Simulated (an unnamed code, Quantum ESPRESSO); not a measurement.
# LiPb (Pm-3m): faulty phonon inputs

Wanted: the program's answer to mistakes in the inputs for LiPb (Pm-3m).

Main program and level: Quantum ESPRESSO 7.5; DFT LDA, scalar-relativistic, plane waves, PseudoDojo norm-conserving pseudopotentials.

The database entry behind the starting cell is an old determination (1941), so it need not match the best structure at ambient conditions.

### Step 1. Set-up

It takes space group Pm-3m (No. 221, cubic). The conventional cell has a = 3.454 Å, b = 3.454 Å, c = 3.454 Å, α = 90.00°, β = 90.00°, γ = 90.00°. Nearest to Li lie 8 Pb at 2.99 Å. Nearest to Pb lie 8 Li at 2.99 Å. Farther neighbours are not listed.

### Step 2. Ground state

The response is built on this ground state, so it is converged far tighter than an energy would need. Occupations are smeared.

Contents of scf.in:

```
 &control
    calculation='scf',
    prefix='x',
    outdir='./tmp',
    pseudo_dir='./pseudo',
    tprnfor=.true.,
    tstress=.true.,
 /
 &system
    ibrav=0,
    nat=2,
    ntyp=2,
    ecutwfc=74.0,
    occupations='smearing',
    smearing='mv',
    degauss=0.02,
 /
 &electrons
    conv_thr=1.0d-12,
    mixing_beta=0.7,
    electron_maxstep=100,
 /
ATOMIC_SPECIES
 Li      6.9400  Li.upf
 Pb    207.2000  Pb.upf
CELL_PARAMETERS angstrom
     3.454325622    0.000000000    0.000000000
     0.000000000    3.454325622    0.000000000
     0.000000000    0.000000000    3.454325622
ATOMIC_POSITIONS crystal
 Li     0.500000000   0.500000000   0.500000000
 Pb     0.000000000   0.000000000   0.000000000
K_POINTS automatic
 10 10 10 0 0 0
```

Started as:

```sh
$ OMP_NUM_THREADS=1 mpirun -n 4 pw.x -nk 4 -in scf.in > scf.out
```

Output:

```text
[banners, grids, parts of the stress and lines that vanish by symmetry left out]
Program PWSCF v.7.5
     Message from routine setup:
     using ibrav=0 with symmetry is DISCOURAGED, use correct ibrav instead
[...]
kinetic-energy cutoff     =      74.0000  Ry
     charge density cutoff     =     296.0000  Ry
     scf convergence threshold =      1.0E-12
[...]
Exchange-correlation= SLA  PW   NOGX NOGC
                           (   1   4   0   0   0   0   0)
[...]
48 Sym. Ops., with inversion, found
[...]
number of k points=    56  Marzari-Vanderbilt smearing, width (Ry)=  0.0200
[...]
End of self-consistent calculation
[...]
the Fermi energy is     9.0685 ev
!    total energy              =    -154.80459262 Ry
[...]
convergence has been achieved in   8 iterations
[...]
atom    1 type  1   force =     0.00000000    0.00000000    0.00000000
     atom    2 type  2   force =     0.00000000    0.00000000    0.00000000
     Total force =     0.000000     Total SCF correction =     0.000000
[...]
total   stress  (Ry/bohr**3)                   (kbar)     P=       -0.12
[...]
XML data file, charge density, pseudopotentials, collected wavefunctions

   JOB DONE.
```

It took 7 s on 4 MPI ranks of Arm Neoverse V1, shared host; 28 s of CPU time.

Numbers from this step:

| Property | Result |
| --- | --- |
| volume per atom | 20.61 Å³ |
| pressure | -0.01200 GPa |
| gap on the k-mesh | 0 eV |

The cell stands at -0.012 GPa, close enough for phonons.

### Step 3. Linear response on the mesh

Linear response treats each wavevector in the unit cell, with no supercell; the 2×2×2 mesh fixes the range of the force constants to be had. The change of the potential is kept for the electron-phonon matrix elements.

Contents of ph.in:

```
phonons
 &inputph
    prefix='x',
    outdir='./tmp',
    fildyn='x.dyn',
    tr2_ph=1.0d-18,
    alpha_mix(1)=0.4,
    nmix_ph=8,
    ldisp=.true.,
    nq1=2,
    nq2=2,
    nq3=2,
    electron_phonon='interpolated',
    fildvscf='dvscf',
    el_ph_sigma=0.005,
    el_ph_nsigma=10,
 /
```

Started as:

```sh
$ OMP_NUM_THREADS=1 mpirun -n 4 ph.x -nk 4 -in ph.in > ph.out
```

Output:

```text
[banners, grids, parts of the stress and lines that vanish by symmetry left out]
[banner, memory and clock lines left out]
Program PHONON v.7.5

     ./tmp/x.save/

     IMPORTANT: XC functional enforced from input :
     Exchange-correlation= PW
                           (   1   4   0   0   0   0   0)
     Any further DFT definition will be discarded
     Please, verify this is what you really want

     G-vector sticks info

     Reading collected, re-writing distributed wavefunctions in ./tmp/

     Dynamical matrices for ( 2, 2, 2)  uniform grid of q-points
     (   4 q-points):
       N         xq(1)         xq(2)         xq(3)
       1   0.000000000   0.000000000   0.000000000
       2   0.000000000   0.000000000  -0.500000000
       3   0.000000000  -0.500000000  -0.500000000
       4  -0.500000000  -0.500000000  -0.500000000

     Number and degeneracy of irreps per q-point
       N         xq(1)         xq(2)         xq(3)   N irreps
       1   0.000000000   0.000000000   0.000000000       2
        3   3
       2   0.000000000   0.000000000  -0.500000000       4
[...]
3   0.000000000  -0.500000000  -0.500000000       4
[...]
4  -0.500000000  -0.500000000  -0.500000000       2
        3   3

     Saving dvscf to file. Distribute only q points, not irreducible representations.

     Calculation of q =    0.0000000   0.0000000   0.0000000

     phonons

     bravais-lattice index     =            0
     lattice parameter (alat)  =       6.5277  a.u.
     unit-cell volume          =     278.1547 (a.u.)^3
     number of atoms/cell      =            2
     number of atomic types    =            2
     kinetic-energy cut-off    =      74.0000  Ry
     charge density cut-off    =     296.0000  Ry
     convergence threshold     =      1.0E-18
     beta                      =       0.4000
     number of iterations used =            8
     Exchange-correlation= PW
                           (   1   4   0   0   0   0   0)

     celldm(1)=    6.52773  celldm(2)=    0.00000  celldm(3)=    0.00000
     celldm(4)=    0.00000  celldm(5)=    0.00000  celldm(6)=    0.00000

     crystal axes: (cart. coord. in units of alat)
               a(1) = (  1.0000  0.0000  0.0000 )
               a(2) = (  0.0000  1.0000  0.0000 )
               a(3) = (  0.0000  0.0000  1.0000 )

     reciprocal axes: (cart. coord. in units 2 pi/alat)
               b(1) = (  1.0000  0.0000  0.0000 )
               b(2) = (  0.0000  1.0000  0.0000 )
               b(3) = (  0.0000  0.0000  1.0000 )

     Atoms inside the unit cell:

     Cartesian axes

     site n.  atom      mass           positions (alat units)
        1  Li      6.9400   tau(    1) = (    0.50000    0.50000    0.50000  )
        2  Pb    207.2000   tau(    2) = (    0.00000    0.00000    0.00000  )

     Computing dynamical matrix for
                    q = (   0.0000000   0.0000000   0.0000000 )

     49 Sym.Ops. (with q -> -q+G )

     G cutoff =  319.4893  (  23847 G-vectors)     FFT grid: ( 36, 36, 36)

     number of k points=    56  Marzari-Vanderbilt smearing, width (Ry)=  0.0200

     PseudoPot. # 1 for Li read from file:
     ./pseudo/Li.upf
     Pseudo is Norm-conserving, Zval =  3.0

     PseudoPot. # 2 for Pb read from file:
     ./pseudo/Pb.upf
     Pseudo is Norm-conserving + core correction, Zval = 14.0

     Mode symmetry, O_h (m-3m)  point group:

     Atomic displacements:
     There are    2 irreducible representations

     Representation     1      3 modes -  To be done

     Representation     2      3 modes -  To be done

     Alpha used in Ewald sum =   2.8000

     Representation #   1 modes #   1   2   3

     Self-consistent Calculation
      iter #   1   av.it.:   7.9
      thresh= 1.000E-02 alpha_mix =  0.400 |ddv_scf|^2 =  3.853E-06
      iter #   2   av.it.:  11.8
      thresh= 1.963E-04 alpha_mix =  0.400 |ddv_scf|^2 =  3.004E-08
      iter #   3   av.it.:  11.8
      thresh= 1.733E-05 alpha_mix =  0.400 |ddv_scf|^2 =  3.035E-09
      iter #   4   av.it.:  11.8
      thresh= 5.509E-06 alpha_mix =  0.400 |ddv_scf|^2 =  4.751E-11
[...]
End of self-consistent calculation

     Convergence has been achieved

     Representation #   2 modes #   4   5   6

     Self-consistent Calculation
[...]
End of self-consistent calculation

     Convergence has been achieved

     Number of q in the star =    1
     List of q in the star:
[...]
Diagonalizing the dynamical matrix

     q = (    0.000000000   0.000000000   0.000000000 )

 **************************************************************************
     freq (    1) =      -0.019164 [THz] =      -0.639226 [cm-1]
     freq (    2) =      -0.019164 [THz] =      -0.639226 [cm-1]
     freq (    3) =      -0.019164 [THz] =      -0.639226 [cm-1]
     freq (    4) =       7.756174 [THz] =     258.718116 [cm-1]
     freq (    5) =       7.756174 [THz] =     258.718116 [cm-1]
     freq (    6) =       7.756174 [THz] =     258.718116 [cm-1]
 **************************************************************************

     Mode symmetry, O_h (m-3m)  point group:

     freq (   1-   3) =         -0.6  [cm-1]   --> T_1u G_15  G_4- I
     freq (   4-   6) =        258.7  [cm-1]   --> T_1u G_15  G_4- I
     Electron-phonon interaction  ...

     [... narrower broadenings left out ...]
     Gaussian Broadening:   0.020 Ry, ngauss=   0
     DOS =  4.412466 states/spin/Ry/Unit Cell at Ef=  9.117099 eV
     lambda(    1)=  0.0000   gamma=    0.03 GHz
     lambda(    2)=  0.0000   gamma=    0.03 GHz
     lambda(    3)=  0.0000   gamma=    0.03 GHz
     lambda(    4)=  0.0142   gamma=    3.59 GHz
     lambda(    5)=  0.0139   gamma=    3.52 GHz
     lambda(    6)=  0.0133   gamma=    3.37 GHz
     [... wider broadenings left out ...]

     Number of q in the star =    1
     List of q in the star:
[...]
Calculation of q =    0.0000000   0.0000000  -0.5000000
     [... set-up and bands at k+q left out ...]

     Mode symmetry, D_4h(4/mmm) point group:

     Atomic displacements:
     There are    4 irreducible representations

     Representation     1      1 modes -  To be done

     Representation     2      2 modes -  To be done

[...]
Message from routine init_vloc:
     Interpolation table for Vloc re-allocated

     Alpha used in Ewald sum =   2.8000

     Representation #   1 mode #   1

     Self-consistent Calculation

[...]
[... iterations left out ...]
[...]
End of self-consistent calculation

     Convergence has been achieved

     Representation #   2 modes #   2   3

     Self-consistent Calculation

[...]
[... iterations left out ...]
[...]
End of self-consistent calculation

     Convergence has been achieved

     Representation #   3 mode #   4

[...]
[... iterations left out ...]
[...]
Convergence has been achieved

     Representation #   4 modes #   5   6

[...]
[... iterations left out ...]
[...]
Convergence has been achieved

     Number of q in the star =    3
     List of q in the star:
[...]
Diagonalizing the dynamical matrix

     q = (    0.000000000   0.000000000  -0.500000000 )

 **************************************************************************
     freq (    1) =       1.447501 [THz] =      48.283436 [cm-1]
     freq (    2) =       1.447501 [THz] =      48.283436 [cm-1]
     freq (    3) =       1.995736 [THz] =      66.570589 [cm-1]
     freq (    4) =       7.376526 [THz] =     246.054421 [cm-1]
     freq (    5) =       7.376526 [THz] =     246.054421 [cm-1]
     freq (    6) =       7.660119 [THz] =     255.514057 [cm-1]
 **************************************************************************

     Mode symmetry, D_4h(4/mmm) point group:

     freq (   1-   2) =         48.3  [cm-1]   --> E_u  X_5' M_5'
     freq (   3-   3) =         66.6  [cm-1]   --> A_2u X_4' M_4'
     freq (   4-   5) =        246.1  [cm-1]   --> E_g  X_5  M_5
     freq (   6-   6) =        255.5  [cm-1]   --> A_1g X_1  M_1
     Electron-phonon interaction  ...

     [... narrower broadenings left out ...]
     Gaussian Broadening:   0.020 Ry, ngauss=   0
     DOS =  4.412466 states/spin/Ry/Unit Cell at Ef=  9.117099 eV
     lambda(    1)=  0.1482   gamma=    1.31 GHz
     lambda(    2)=  0.1425   gamma=    1.26 GHz
     lambda(    3)=  0.4130   gamma=    6.93 GHz
     lambda(    4)=  0.0207   gamma=    4.75 GHz
     lambda(    5)=  0.0192   gamma=    4.40 GHz
     lambda(    6)=  0.1197   gamma=   29.59 GHz
     [... wider broadenings left out ...]

     Number of q in the star =    3
     List of q in the star:
[...]
Calculation of q =    0.0000000  -0.5000000  -0.5000000
     [... set-up and bands at k+q left out ...]

     Mode symmetry, D_4h(4/mmm) point group:

     Atomic displacements:
     There are    4 irreducible representations

[...]
Alpha used in Ewald sum =   2.8000

     Representation #   1 mode #   1

[...]
Convergence has been achieved

     Representation #   2 mode #   2

[...]
Convergence has been achieved

     Representation #   3 modes #   3   4

[...]
Convergence has been achieved

     Representation #   4 modes #   5   6

[...]
Convergence has been achieved

     Number of q in the star =    3
     List of q in the star:
[...]
Diagonalizing the dynamical matrix

     q = (    0.000000000  -0.500000000  -0.500000000 )

 **************************************************************************
     freq (    1) =       1.227653 [THz] =      40.950086 [cm-1]
     freq (    2) =       1.227653 [THz] =      40.950086 [cm-1]
     freq (    3) =       1.690405 [THz] =      56.385849 [cm-1]
     freq (    4) =       8.064791 [THz] =     269.012467 [cm-1]
     freq (    5) =       8.530881 [THz] =     284.559553 [cm-1]
     freq (    6) =       8.530881 [THz] =     284.559553 [cm-1]
 **************************************************************************

     Mode symmetry, D_4h(4/mmm) point group:

     freq (   1-   2) =         41.0  [cm-1]   --> E_u  X_5' M_5'
     freq (   3-   3) =         56.4  [cm-1]   --> A_2u X_4' M_4'
     freq (   4-   4) =        269.0  [cm-1]   --> B_1u X_2' M_2'
     freq (   5-   6) =        284.6  [cm-1]   --> E_u  X_5' M_5'
     Electron-phonon interaction  ...

     [... narrower broadenings left out ...]
     Gaussian Broadening:   0.020 Ry, ngauss=   0
     DOS =  4.412466 states/spin/Ry/Unit Cell at Ef=  9.117099 eV
     lambda(    1)=  0.3791   gamma=    2.41 GHz
     lambda(    2)=  0.3802   gamma=    2.41 GHz
     lambda(    3)=  0.1239   gamma=    1.49 GHz
     lambda(    4)=  0.0015   gamma=    0.40 GHz
     lambda(    5)=  0.0128   gamma=    3.91 GHz
     lambda(    6)=  0.0122   gamma=    3.74 GHz
     [... wider broadenings left out ...]

     Number of q in the star =    3
     List of q in the star:
[...]
Calculation of q =   -0.5000000  -0.5000000  -0.5000000
     [... set-up and bands at k+q left out ...]

     Mode symmetry, O_h (m-3m)  point group:

     Atomic displacements:
     There are    2 irreducible representations

     Representation     1      3 modes -  To be done

     Representation     2      3 modes -  To be done

     Alpha used in Ewald sum =   2.8000

     Representation #   1 modes #   1   2   3

     Self-consistent Calculation

[...]
[... iterations left out ...]
[...]
End of self-consistent calculation

     Convergence has been achieved

     Representation #   2 modes #   4   5   6

     Self-consistent Calculation

      iter #   1   av.it.:   7.9
      thresh= 1.000E-02 alpha_mix =  0.400 |ddv_scf|^2 =  1.001E-05

      [... iterations left out ...]
      iter #   9   av.it.:  12.2
      thresh= 6.482E-10 alpha_mix =  0.400 |ddv_scf|^2 =  5.122E-19

     End of self-consistent calculation

     Convergence has been achieved

     Number of q in the star =    1
     List of q in the star:
          1  -0.500000000  -0.500000000  -0.500000000

     Diagonalizing the dynamical matrix

     q = (   -0.500000000  -0.500000000  -0.500000000 )

 **************************************************************************
     freq (    1) =      -0.474903 [THz] =     -15.841069 [cm-1]
     freq (    2) =      -0.474903 [THz] =     -15.841069 [cm-1]
     freq (    3) =      -0.474903 [THz] =     -15.841069 [cm-1]
     freq (    4) =       6.797444 [THz] =     226.738324 [cm-1]
     freq (    5) =       6.797444 [THz] =     226.738324 [cm-1]
     freq (    6) =       6.797444 [THz] =     226.738324 [cm-1]
 **************************************************************************

     Mode symmetry, O_h (m-3m)  point group:

     freq (   1-   3) =        -15.8  [cm-1]   --> T_1u G_15  G_4-
     freq (   4-   6) =        226.7  [cm-1]   --> T_2g G_25' G_5+
     Electron-phonon interaction  ...

     [... narrower broadenings left out ...]
     Gaussian Broadening:   0.020 Ry, ngauss=   0
     DOS =  4.412466 states/spin/Ry/Unit Cell at Ef=  9.117099 eV
     lambda(    1)=  0.0000   gamma=   14.58 GHz
     lambda(    2)=  0.0000   gamma=   14.58 GHz
     lambda(    3)=  0.0000   gamma=   14.99 GHz
     lambda(    4)=  0.0989   gamma=   19.26 GHz
     lambda(    5)=  0.0985   gamma=   19.17 GHz
     lambda(    6)=  0.0989   gamma=   19.26 GHz
     [... wider broadenings left out ...]

     Number of q in the star =    1
     List of q in the star:
          1  -0.500000000  -0.500000000  -0.500000000


[key lines of the parts left out:]
the Fermi energy is     9.0685 ev
```

The job ended after 11 min (4 MPI ranks).

Numbers from this step:

- largest acoustic frequency at the zone centre before the sum rule: -0.64 cm⁻¹
- highest optical zone-centre mode (no LO-TO term): 258.7 cm⁻¹
- lowest optical zone-centre mode: 258.7 cm⁻¹
- lowest mode on the q mesh (acoustic ones at the zone centre apart): -15.84 cm⁻¹

Frequencies (cm⁻¹) at each irreducible wavevector; negative means imaginary. Frequencies by wavevector:

```csv
q (fractions),star,mode 1,mode 2,mode 3,mode 4,mode 5,mode 6
0 0 0,1,-0.64,-0.64,-0.64,258.7,258.7,258.7
0 0 -0.5,3,48.28,48.28,66.57,246.1,246.1,255.5
0 -0.5 -0.5,3,40.95,40.95,56.39,269,284.6,284.6
-0.5 -0.5 -0.5,1,-15.84,-15.84,-15.84,226.7,226.7,226.7
```

Couplings of single modes at a Gaussian broadening of 0.02 Ry, as ph.x prints them; it sets λ to zero for modes under 20 cm⁻¹. Mode couplings:

```csv
q (fractions),mode,frequency (cm⁻¹),λ,linewidth γ (GHz)
0 0 -0.5,1,48.28,0.1482,1.31
0 0 -0.5,2,48.28,0.1425,1.26
0 0 -0.5,3,66.57,0.413,6.93
0 0 -0.5,4,246.1,0.0207,4.75
0 0 -0.5,5,246.1,0.0192,4.4
0 0 -0.5,6,255.5,0.1197,29.59
0 -0.5 -0.5,1,40.95,0.3791,2.41
0 -0.5 -0.5,2,40.95,0.3802,2.41
0 -0.5 -0.5,3,56.39,0.1239,1.49
0 -0.5 -0.5,4,269,0.0015,0.4
0 -0.5 -0.5,5,284.6,0.0128,3.91
0 -0.5 -0.5,6,284.6,0.0122,3.74
-0.5 -0.5 -0.5,4,226.7,0.0989,19.26
-0.5 -0.5 -0.5,5,226.7,0.0985,19.17
-0.5 -0.5 -0.5,6,226.7,0.0989,19.26
```

Optical modes; normalised displacements of the dynamical-matrix file. Modes at Γ, with each element's share of the kinetic energy:

```csv
mode,frequency (cm⁻¹),symmetry,Li %,Pb %
1,258.7,T1u,97,3
2,258.7,T1u,97,3
3,258.7,T1u,97,3
```

Displacements in mode 1 (258.7 cm⁻¹), the largest set to 1:
```
Li1  0.00  0.00  1.00
Pb2  0.00  0.00 -0.03
```

The acoustic modes at Γ come out as far as 0.6 cm⁻¹ from zero, where they should vanish, a small numerical error.

### Step 4. Ground state: an atom off its rest

A fault is put into the input on purpose.

Edit scf.in of step 2 so:

```diff
@@ -18,5 +18,5 @@
  &electrons
-    conv_thr=1.0d-12,
+    conv_thr=1.0d-10,
     mixing_beta=0.7,
-    electron_maxstep=100,
+    electron_maxstep=60,
  /
@@ -30,3 +30,3 @@
 ATOMIC_POSITIONS crystal
- Li     0.500000000   0.500000000   0.500000000
+ Li     0.543423816   0.514474605   0.500000000
  Pb     0.000000000   0.000000000   0.000000000
```

Started as:

```sh
$ OMP_NUM_THREADS=1 mpirun -n 4 pw.x -nk 4 -in scf.in > scf.out
```

Output:

```text
[banners, grids, parts of the stress and lines that vanish by symmetry left out]
[banner, memory and clock lines left out]
Program PWSCF v.7.5

[...]
kinetic-energy cutoff     =      74.0000  Ry
     charge density cutoff     =     296.0000  Ry
     scf convergence threshold =      1.0E-10
[...]
Exchange-correlation= SLA  PW   NOGX NOGC
                           (   1   4   0   0   0   0   0)
[...]
2 Sym. Ops. (no inversion) found
[...]
number of k points=   312  Marzari-Vanderbilt smearing, width (Ry)=  0.0200
[...]
End of self-consistent calculation
[...]
the Fermi energy is     9.0632 ev
!    total energy              =    -154.80307126 Ry
[...]
convergence has been achieved in   8 iterations
[...]
atom    1 type  1   force =    -0.00962850   -0.00338367    0.00000000
     atom    2 type  2   force =     0.00962850    0.00338367    0.00000000
     Total force =     0.014433     Total SCF correction =     0.000008
[...]
total   stress  (Ry/bohr**3)                   (kbar)     P=        1.60
[...]
XML data file, charge density, pseudopotentials, collected wavefunctions
```

The job ended after 36 s (4 MPI ranks; 2.4 min of CPU time).

The run ended normally, but on settings that are not sound.

The fault: an atom off its rest; the pressure is 0.1603 GPa against -0.01200 GPa in the sound run.

Away from a minimum forces act and symmetry drops; the atoms have to be relaxed first.

(Part 1 of 2 ends here.)

[Host names and launcher messages were left out of these logs when they were recorded.]

[Logs are printed without paths, hosts, clocks, repeated set-up lines and the standing remarks that a program may print on its own settings, such as how far it seeks lower states.]

[Hosts, paths, dates, database ids (printed as entryN), source tags and the programs' standing remarks are cut or masked in the printed files.]
